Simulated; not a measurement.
# The substitutional impurity Al_Zn in ZnO (P6_3mc) at charge +1, part 2 of 2

How does the lattice of ZnO (P6_3mc) respond to Al_Zn at charge +1, and which states lie at the filling edge? The model is a cell of 72 host atoms with 1 Zn taken out and 1 Al put in.

Plane-wave PAW DFT, PBE; relaxation and single points of a defect supercell at fixed charge in a uniform background.

So far: Starting point; Geometry, PBE.

## (3) Levels and charges at this geometry

Level of this step: plane-wave PAW DFT, PBE; single point of a charged defect supercell on the structure relaxed with PBE; PAW set soft_1.

The relaxed structure is kept and the sampling changed to a 2×2×2 shifted mesh. This run also reports how far each state near the gap is spread, and the spin density at the nuclei.

The sampling is now a 2×2×2 shifted mesh.

qp1_M2.point/input.yaml reads:

```yaml
crystal:
  checkpoint: "../qp1_M2.relax_smeared.run"
  host: checkpoint
total_charge: 1
basis:
  ecutwfc: 420
  xc_grid: 2
hamiltonian:
  xc: pbe
  pseudopotentials: { kind: paw, paw: { folder: soft_1 } }
kpoints:
  mp_grid: { grid: [2, 2, 2], shift: [0.5, 0.5, 0.5] }
magnetization:
  spin_polarized: true
  initial_magnetization: 2
  spin_locking: { lock_magnetization: hard }
scf:
  occupations: { method: fermi_dirac, width: 0.01 }
  max_iter: 80
output:
  forces: true
  eigenvalues: true
  charged_corrections:
    epsilon: [5.21, 5.21, 5.27]
    static_epsilon: [10.46, 10.46, 11.47]
    defect_position: [0.444444, 0.555556, 0.000729]
  eigenstates: { localisation: true }
  populations: true
  efg: {}
  band_densities: [{ bands: [v1, v1] }, { bands: [c1, c1] }]
  write_density: true
  write_potential: true
  volumetric_format: npy
  elf: true
checkpoint:
  read: "../qp1_M2.relax_smeared.run"
  write: "../qp1_M2.point.run"
  compress: false
  write_wavefunctions: false
  write_every: 100000
```

Launch:

```sh
dft run input.yaml --threads 4 --pin off --max-ram 7536MiB --backend cpu --events-out ev --progress --plain --runs-dir out
```

Numbers of over 12 decimals in the logs are rounded to 6 here.

The program printed:

```text
[...]
crystal.checkpoint: the structure is that of <dir>, a `relax` run, at its step 7: its result, under pbe at a charge of 1 e; 72 atoms read, 0 with a starting moment; crystal.structure_sha256 for this input is
[...]
Crystal: 72 atoms, lattice volume = 887.815 Å³
Basis set: ecut = 420 eV, 17399 PW (Γ), exchange–correlation on 144×144×144 points (8 copies of the dense FFT grid, shifted against one another)
Bands: 392, of which v1, the nominal top of the filled ones, is band 319 counted from 1 (318 counted from 0)
Symmetry: 1 space group operations
[...]
k-points: 4 of 8 (time reversal used)
[...]
Starting moments: Σ|m| = 2 μB on 72 of 72 sites; this step starts from the density that it was given
[...]
SCF iter   1: F=—  HF=-137154.578348 eV  |F-HF|=—  |Δ(HF+E_count)|=         —  Δρ=1.64e-3 (↑1.03e-3 ↓1.64e-3)  dr2=5.64e-2  dr2_m=2.63e-3  M=2.000 μB ∫|m|=2.000 μB  β_m=0.30  ethr=9.94e-6  ⟨swp⟩=4.5  Hψ=20752  notcnv=0
[...]
spin=Collinear: Kerker preconditioning applied to the charge; magnetization (m = ρ↑ − ρ↓) channel mixes plain (no charge-response kernel on spin).
SCF iter   2: F=—  HF=-137154.569105 eV  |F-HF|=—  |Δ(HF+E_count)|=   9.24e-3  Δρ=9.20e-4 (↑5.50e-4 ↓9.20e-4)  dr2=1.62e-2  dr2_m=1.54e-3  M=2.000 μB ∫|m|=2.000 μB  β_m=0.46  ethr=8.83e-6  ⟨swp⟩=2.5  Hψ=3720  notcnv=0
[...]
SCF iter  12: F=-137154.567773 eV  HF=-137154.567773 eV  |F-HF|=3.97e-8  |Δ(HF+E_count)|=   9.61e-8  Δρ=1.34e-6 (↑1.16e-6 ↓1.34e-6)  dr2=5.60e-8  dr2_m=2.92e-10  M=2.000 μB ∫|m|=2.000 μB  ethr=1.57e-11  ⟨swp⟩=7.2  Hψ=18252  notcnv=0
SCF 1 converged in 12 iterations: F = -137154.567773 eV  dr2 = 5.60e-8
[...]
SCF converged after 12 iterations
Stability checked in part: among states of this total moment the steps that led to this state did not find it unstable. No probe was made; neither looks for a lower state of another moment (fixed_total_moment; see scf.lower_state_search)
Magnetization: 2.0000 μB (320.0000 up, 318.0000 down)
Absolute magnetization: 2.0017 μB (∫|ρ↑−ρ↓|, with the PAW one-centre terms)
[...]
Per-site moments (μB) at R_I (Å): [(0.010316, 0.824448), (0.00598946, 0.820959), (0.027311, 0.821070), [... 69 left out ...]
Free energy (F): -137154.567773 eV
[...]
Internal energy: -137154.562345 eV  (E = F + TS)
E sigma→0 (E₀):  -137154.565059 eV
Entropy (-TS):   -0.005428 eV (-0.075 meV/atom)
Fermi energy:    7.552131 (↑ 9.048964, ↓ 6.415022) eV
[...]
--- Forces (eV/Å), atoms counted from 1 ---
  atom   1  Zn     0.00053875     0.00184932    -0.00431854
  atom   2  Zn    -0.00742133     0.00453029    -0.01261702
  [... 6 atoms left out ...]
  atom   9  Zn     0.01068288    -0.00296010    -0.01019559
  [... 3 atoms left out ...]
  atom  13  Zn     0.00035937    -0.00360679    -0.01147177
  [... 2 atoms left out ...]
  atom  16  O     -0.03505524    -0.01948719    -0.01596845
  [... 16 atoms left out ...]
  atom  33  Zn    -0.00056552     0.00042549    -0.00821002
  atom  34  Al    -0.00402275     0.00248325     0.01077307
  atom  35  O     -0.00379253     0.00201270     0.07323501
  [... 4 atoms left out ...]
  atom  40  O      0.04159047    -0.02500990    -0.01606529
  atom  41  Zn     0.00784504    -0.00760571    -0.00943452
  [... 3 atoms left out ...]
  atom  45  Zn     0.00284156     0.00133905    -0.01154114
  [... 2 atoms left out ...]
  atom  48  O     -0.00008789     0.04056014    -0.01565374
  [... 24 atoms left out ...]
  max |Σ_I F_I| component: 2.68e-4 eV/Å
--- PAW observables at the nuclei: V_zz in 10²¹ V/m², potentials from the cell's mean, atoms counted from 1 ---
  [... 16 lines on atoms farther from the defect left out ...]
  atom   9  Zn V_zz =    +2.480393   η = 0.2339   by run symmetry: allowed
            electrostatic potential = -3944.222958 V   contact ρ = 170019.764487 e/Å³   contact ρ_s (e/Å³): all electrons +0.615354, valence +0.629550
  [... 6 lines on atoms farther from the defect left out ...]
  atom  13  Zn V_zz =    +2.811579   η = 0.0228   by run symmetry: allowed
[...]
atom  16  O  V_zz =    +0.584022   η = 0.4076   by run symmetry: allowed
[...]
atom  33  Zn V_zz =    +2.410229   η = 0.2386   by run symmetry: allowed
[...]
atom  34  Al V_zz =    +0.151500   η = 0.0556   by run symmetry: allowed
[...]
atom  35  O  V_zz =    +0.477354   η = 0.0514   by run symmetry: allowed
[...]
atom  40  O  V_zz =    +0.633819   η = 0.3002   by run symmetry: allowed
[...]
atom  41  Zn V_zz =    +2.477033   η = 0.2365   by run symmetry: allowed
[...]
atom  45  Zn V_zz =    +2.812489   η = 0.0212   by run symmetry: allowed
[...]
atom  48  O  V_zz =    +0.585632   η = 0.4061   by run symmetry: allowed
[...]
F Makov-Payne    = n/a  (the rows are of the electrons' constant alone; dft place-levels tells what screens the charge)
[...]
--- Band table (eV; the first three rows and the last of 8) ---
[...]
[... further k-points left out ...]
--- Löwdin populations: 72 sites ---
  site symbol       q [e]    m [muB]
     0     Zn     10.5660     0.0192
     1     Zn     10.5667     0.0189
  [... 6 atoms left out ...]
     8     Zn     10.5609     0.0184
  [... 3 atoms left out ...]
    12     Zn     10.5619     0.0195
  [... 2 atoms left out ...]
    15      O      7.0944     0.0140
  [... 16 atoms left out ...]
    32     Zn     10.5607     0.0188
    33     Al      1.9156     0.0124
    34      O      7.0968     0.0163
  [... 4 atoms left out ...]
    39      O      7.0942     0.0151
    40     Zn     10.5609     0.0184
  [... 3 atoms left out ...]
    44     Zn     10.5619     0.0195
  [... 2 atoms left out ...]
    47      O      7.0944     0.0140
  [... 24 atoms left out ...]
  spilling = 0.009105 (of n_electrons = 638.000000)
--- Band densities, each state counted as filled ---
  window                                       electrons  max residual (eV)  cut levels
  bands: [v1, v1]                    1.000000 + 1.000000             1.1e-4           0
  bands: [c1, c1]                    1.000000 + 1.000000             1.2e-4           0
```

Elapsed: 6.4 min, on 4 threads of Arm Neoverse V1, shared host; peak memory 4.5 GiB.

Under PBE at a 2×2×2 shifted mesh the largest force component on this structure is 0.07 eV/Å.

States next to the filling edge at the first k-point, on the run's own zero (eigenstates.tsv). The participation number counts the atoms that a state is spread over, of 72; bands count from 0.

```
spin  band  energy (eV)  occupation  participation  largest share on  share
down   313        6.140        1.00           47.0                O7   0.05
down   314        6.184        1.00           51.0               O44   0.04
down   315        6.204        1.00           44.7               O64   0.04
down   316        6.223        1.00           48.7               O36   0.05
down   317        6.335        1.00           53.3               O19   0.03
down   318        6.403        0.77           52.1               O52   0.03
down   319        8.742        0.00           70.7               O56   0.02
down   320        9.554        0.00           59.5              Zn10   0.03
down   321        9.583        0.00           59.8              Zn33   0.02
down   322        9.843        0.00           69.9               O52   0.02
down   323       10.427        0.00           56.6               O11   0.03
  up   314        6.135        1.00           52.2               O44   0.04
  up   315        6.160        1.00           45.1               O64   0.04
  up   316        6.177        1.00           50.1               O36   0.05
  up   317        6.292        1.00           53.6               O19   0.03
  up   318        6.357        1.00           53.4               O52   0.03
  up   319        8.689        1.00           70.7               O56   0.02
  up   320        9.502        0.00           59.5              Zn10   0.03
  up   321        9.533        0.00           59.8              Zn33   0.02
  up   322        9.793        0.00           69.9               O64   0.02
  up   323       10.376        0.00           56.7               O11   0.03
  up   324       10.408        0.00           56.7               O36   0.03
```

Valence electrons by atom (Löwdin), nearest atoms first, with the excess over far atoms of the same element, which can also hold differences between inequivalent host sites (the log counts sites from 0):

```
atom  distance from the centre (Å)  electrons  excess
Al34                          0.01      1.916       -
 O35                          1.81      7.097  -0.155
 O16                          1.81      7.094  -0.157
 O48                          1.82      7.094  -0.157
 O40                          1.82      7.094  -0.158
 Zn9                          3.24     10.561  -0.005
Zn41                          3.25     10.561  -0.005
Zn33                          3.25     10.561  -0.006
```

The largest moments in the atoms' spheres: O68 0.04, O4 0.04, O20 0.04, O55 0.04, O60 0.04, O28 0.04 μB.

Contact couplings A = (2/3) μ0 ge μB gN μN ρs / (2S h), for each element's most abundant magnetic isotope:

```
atom  isotope  distance from the centre (Å)  contact spin density (e/Å³)  A (MHz)
 O56      17O                          5.05                        0.442    -19.9
 O32      17O                          5.05                        0.438    -19.7
 O64      17O                          5.05                        0.438    -19.7
 O63      17O                          4.63                        0.402    -18.1
 O31      17O                          4.63                        0.402    -18.1
 O40      17O                          1.82                        0.401    -18.0
  O7      17O                          4.63                        0.401    -18.0
 O71      17O                          4.63                        0.401    -18.0
 O47      17O                          4.63                        0.400    -18.0
 O15      17O                          4.63                        0.400    -18.0
```

Spin density in the ac plane at fractional y = 0.556, through the centre, with atoms of Zn and O and Al within 0.45 Å of it.

Ten even steps from '0' (0.02 × 1e-2 e/Å³) to '9' (4.82 × 1e-2 e/Å³), each cell a mean:
```
0001000000000000000000100000
0000000000000000000000000000
0000000000000000000000000000
0000000000000000000000000000
0000000000000000000000000000
0000000000000000000000000000
0047300000025410000015620000
0169500000037610000028820000
0011100000001100000001100000
0000000000000000000000000000
0000000000000000000000000000
0037200000015300000015610000
0013100000002100000002300000
0000000000000000000000000000
0000000000000000000000000000
0000000000000000000000000000
0000000000000000000000000000
0000000000000000000000000000
0035300000001100000014510000
0159400000025400000027820000
0012100000001100000001100000
0000000000000000000000000000
0000000000000000000000000000
0012000000000000000001200000
```
Columns run along a (9.8 Å), rows up along c (10.6 Å). Atoms in or near the plane, at fractional coordinates: Zn at (0.11, 0.00), O at (0.11, 0.19), Zn at (0.11, 0.50), O at (0.11, 0.69), Al at (0.44, 0.00), O at (0.44, 0.17), Zn at (0.44, 0.50), O at (0.44, 0.69), Zn at (0.78, 0.00), O at (0.78, 0.19), Zn at (0.78, 0.50), O at (0.78, 0.69).

Electrostatic potential energy in the ac plane at fractional y = 0.556, through the centre, with atoms of Zn and O and Al within 0.45 Å of it. With pseudopotentials it is smooth inside the atoms' cores, unlike the true potential.

Ten even steps from '0' (-49 eV) to '9' (11 eV), each cell a mean:
```
8410169999779878999730027999
9865689999877789999975579999
9999999999998999999999999999
9999999999999999999999999999
9999999999999999999999999999
9988899889998899888998899888
9842489889853379889963369988
9731389999841269999952259999
9975799999975699999986689999
9988899999988899999998899999
9632379999742269999852258999
8400058999500038999720016999
8510169999620048999730027999
9865689999865589999975579999
9999999999999999999999999999
9999999999999999999999999999
9999999999999999999999999999
9988999889999999888998899888
9843489889975589889963369988
9731389999841269999952259999
9965799999953479999986589999
9987899999987789999998899999
9632379999777778999852248999
8300058998789978999720016999
```
Columns run along a (9.8 Å; values clipped at the 3rd and 97th percentile), rows up along c (10.6 Å). Atoms in or near the plane, at fractional coordinates: Zn at (0.11, 0.00), O at (0.11, 0.19), Zn at (0.11, 0.50), O at (0.11, 0.69), Al at (0.44, 0.00), O at (0.44, 0.17), Zn at (0.44, 0.50), O at (0.44, 0.69), Zn at (0.78, 0.00), O at (0.78, 0.19), Zn at (0.78, 0.50), O at (0.78, 0.69).

ELF in the ac plane at fractional y = 0.556, through the centre, with atoms of Zn and O and Al within 0.45 Å of it. It is the smooth field of the valence electrons, not physical close to the nuclei.

Values, 13 rows by 16 columns, each cell a mean:
```
0.17 0.07 0.08 0.20 0.60 0.65 0.21 0.05 0.46 0.67 0.43 0.11 0.07 0.10 0.32 0.49
0.13 0.08 0.08 0.13 0.31 0.29 0.11 0.07 0.19 0.34 0.24 0.08 0.09 0.09 0.21 0.29
0.13 0.31 0.30 0.13 0.13 0.12 0.25 0.33 0.17 0.13 0.12 0.20 0.34 0.23 0.12 0.13
0.45 0.70 0.71 0.40 0.13 0.27 0.72 0.66 0.58 0.14 0.17 0.65 0.65 0.71 0.22 0.13
0.43 0.69 0.69 0.39 0.08 0.27 0.68 0.68 0.56 0.11 0.15 0.60 0.68 0.65 0.21 0.08
0.12 0.13 0.13 0.12 0.07 0.10 0.14 0.13 0.14 0.08 0.08 0.14 0.12 0.14 0.09 0.07
0.14 0.02 0.03 0.16 0.35 0.19 0.05 0.01 0.11 0.30 0.27 0.09 0.01 0.07 0.23 0.35
0.18 0.12 0.12 0.23 0.48 0.30 0.12 0.12 0.16 0.44 0.40 0.13 0.12 0.12 0.33 0.47
0.08 0.08 0.08 0.09 0.16 0.12 0.05 0.05 0.07 0.15 0.14 0.07 0.08 0.07 0.12 0.15
0.27 0.63 0.61 0.24 0.15 0.14 0.41 0.52 0.26 0.14 0.14 0.43 0.65 0.51 0.16 0.15
0.54 0.67 0.69 0.47 0.11 0.33 0.74 0.61 0.66 0.14 0.18 0.70 0.59 0.74 0.27 0.11
0.24 0.45 0.44 0.21 0.05 0.23 0.70 0.79 0.52 0.09 0.09 0.33 0.46 0.38 0.12 0.05
0.13 0.03 0.05 0.13 0.26 0.30 0.11 0.13 0.19 0.32 0.18 0.10 0.02 0.08 0.14 0.17
```
Columns run along a (9.8 Å), rows up along c (10.6 Å). Atoms in or near the plane, at fractional coordinates: Zn at (0.11, 0.00), O at (0.11, 0.19), Zn at (0.11, 0.50), O at (0.11, 0.69), Al at (0.44, 0.00), O at (0.44, 0.17), Zn at (0.44, 0.50), O at (0.44, 0.69), Zn at (0.78, 0.00), O at (0.78, 0.19), Zn at (0.78, 0.50), O at (0.78, 0.69).

From the caveats of place-levels on the PBE run of this state at a 2×2×2 shifted mesh, each cut to its opening words:

- charge +1 (2 μB): it parts from the run at its places by a charge that spreads by about 3.1 Å along one vector (1.5 Å or more is wide), by its potential at epsilon [5.21, 5.21, [...]
- charge +1 (2 μB): its moments are held at its close (magnetization.spin_locking), by a field of 1.137 eV a Bohr magneton, and its energy and levels are of the state that this [...]

## (4) Summary of results

- charge: +1
- total moment: 2.00 μB, locked in the input
- energy over the lowest state of this charge, uncorrected: 1.95 eV
- energy gained in the first finished relaxation of this state as set up: 1.38 eV, from the randomly displaced start
- largest displacement from the ideal sites: 0.19 Å
- neighbours of Al34: O 1.81, O 1.81, O 1.81, O 1.81, Zn 3.25, Zn 3.25, Zn 3.25, Zn 3.25, Zn 3.25, Zn 3.25, Zn 3.29, Zn 3.29, Zn 3.29, Zn 3.29 Å
- move of Al34 off its site: 0.00 Å
- states at the filling edge: filled in part
- largest moment in an atom's sphere: 0.04 μB on O68; 6 others come within a tenth of that

At charge +1 the cell relaxes by 1.38 eV from its start (a figure that depends in part on that start) in its first finished relaxation; after the last one (PBE) atoms stand up to 0.19 Å from the ideal sites. place-levels (PBE) holds charge +1 at 0 μB (lowest) and 2 μB (1.87 eV over the lowest). Another run of this charge, with another spin or start, lies 1.95 eV lower under PBE at a 2×2×2 shifted mesh, so this is not the ground state. The energy fell by 1.376 eV from the randomly displaced start; against the sites as typed, O35 ends farthest off, by 0.19 Å, once the mean shift is taken out. Under PBE at a 2×2×2 shifted mesh, some levels at the filling edge are filled in part, under a smearing of 0.01 eV. Under PBE the spin or a carrier reads as spread out; as far as it is, those hyperfine couplings shrink as the cell grows and aren't those of a centre alone. Limits: PBE makes the gap too small and tends to spread out bound carriers.

[Logs are printed without paths, hosts, clocks, repeated set-up lines and the standing remarks that a program may print on its own settings, such as how far it seeks lower states.]

[Hosts, paths, dates, database ids (printed as entryN), source tags and the programs' standing remarks are cut or masked in the printed files.]

[A defect's name tells the site on which it was built; relaxed atoms can leave that site.]

[For some hosts the program warned that the k-mesh of the response run may be too coarse for force constants and the static dielectric constant; such warnings are not shown here.]
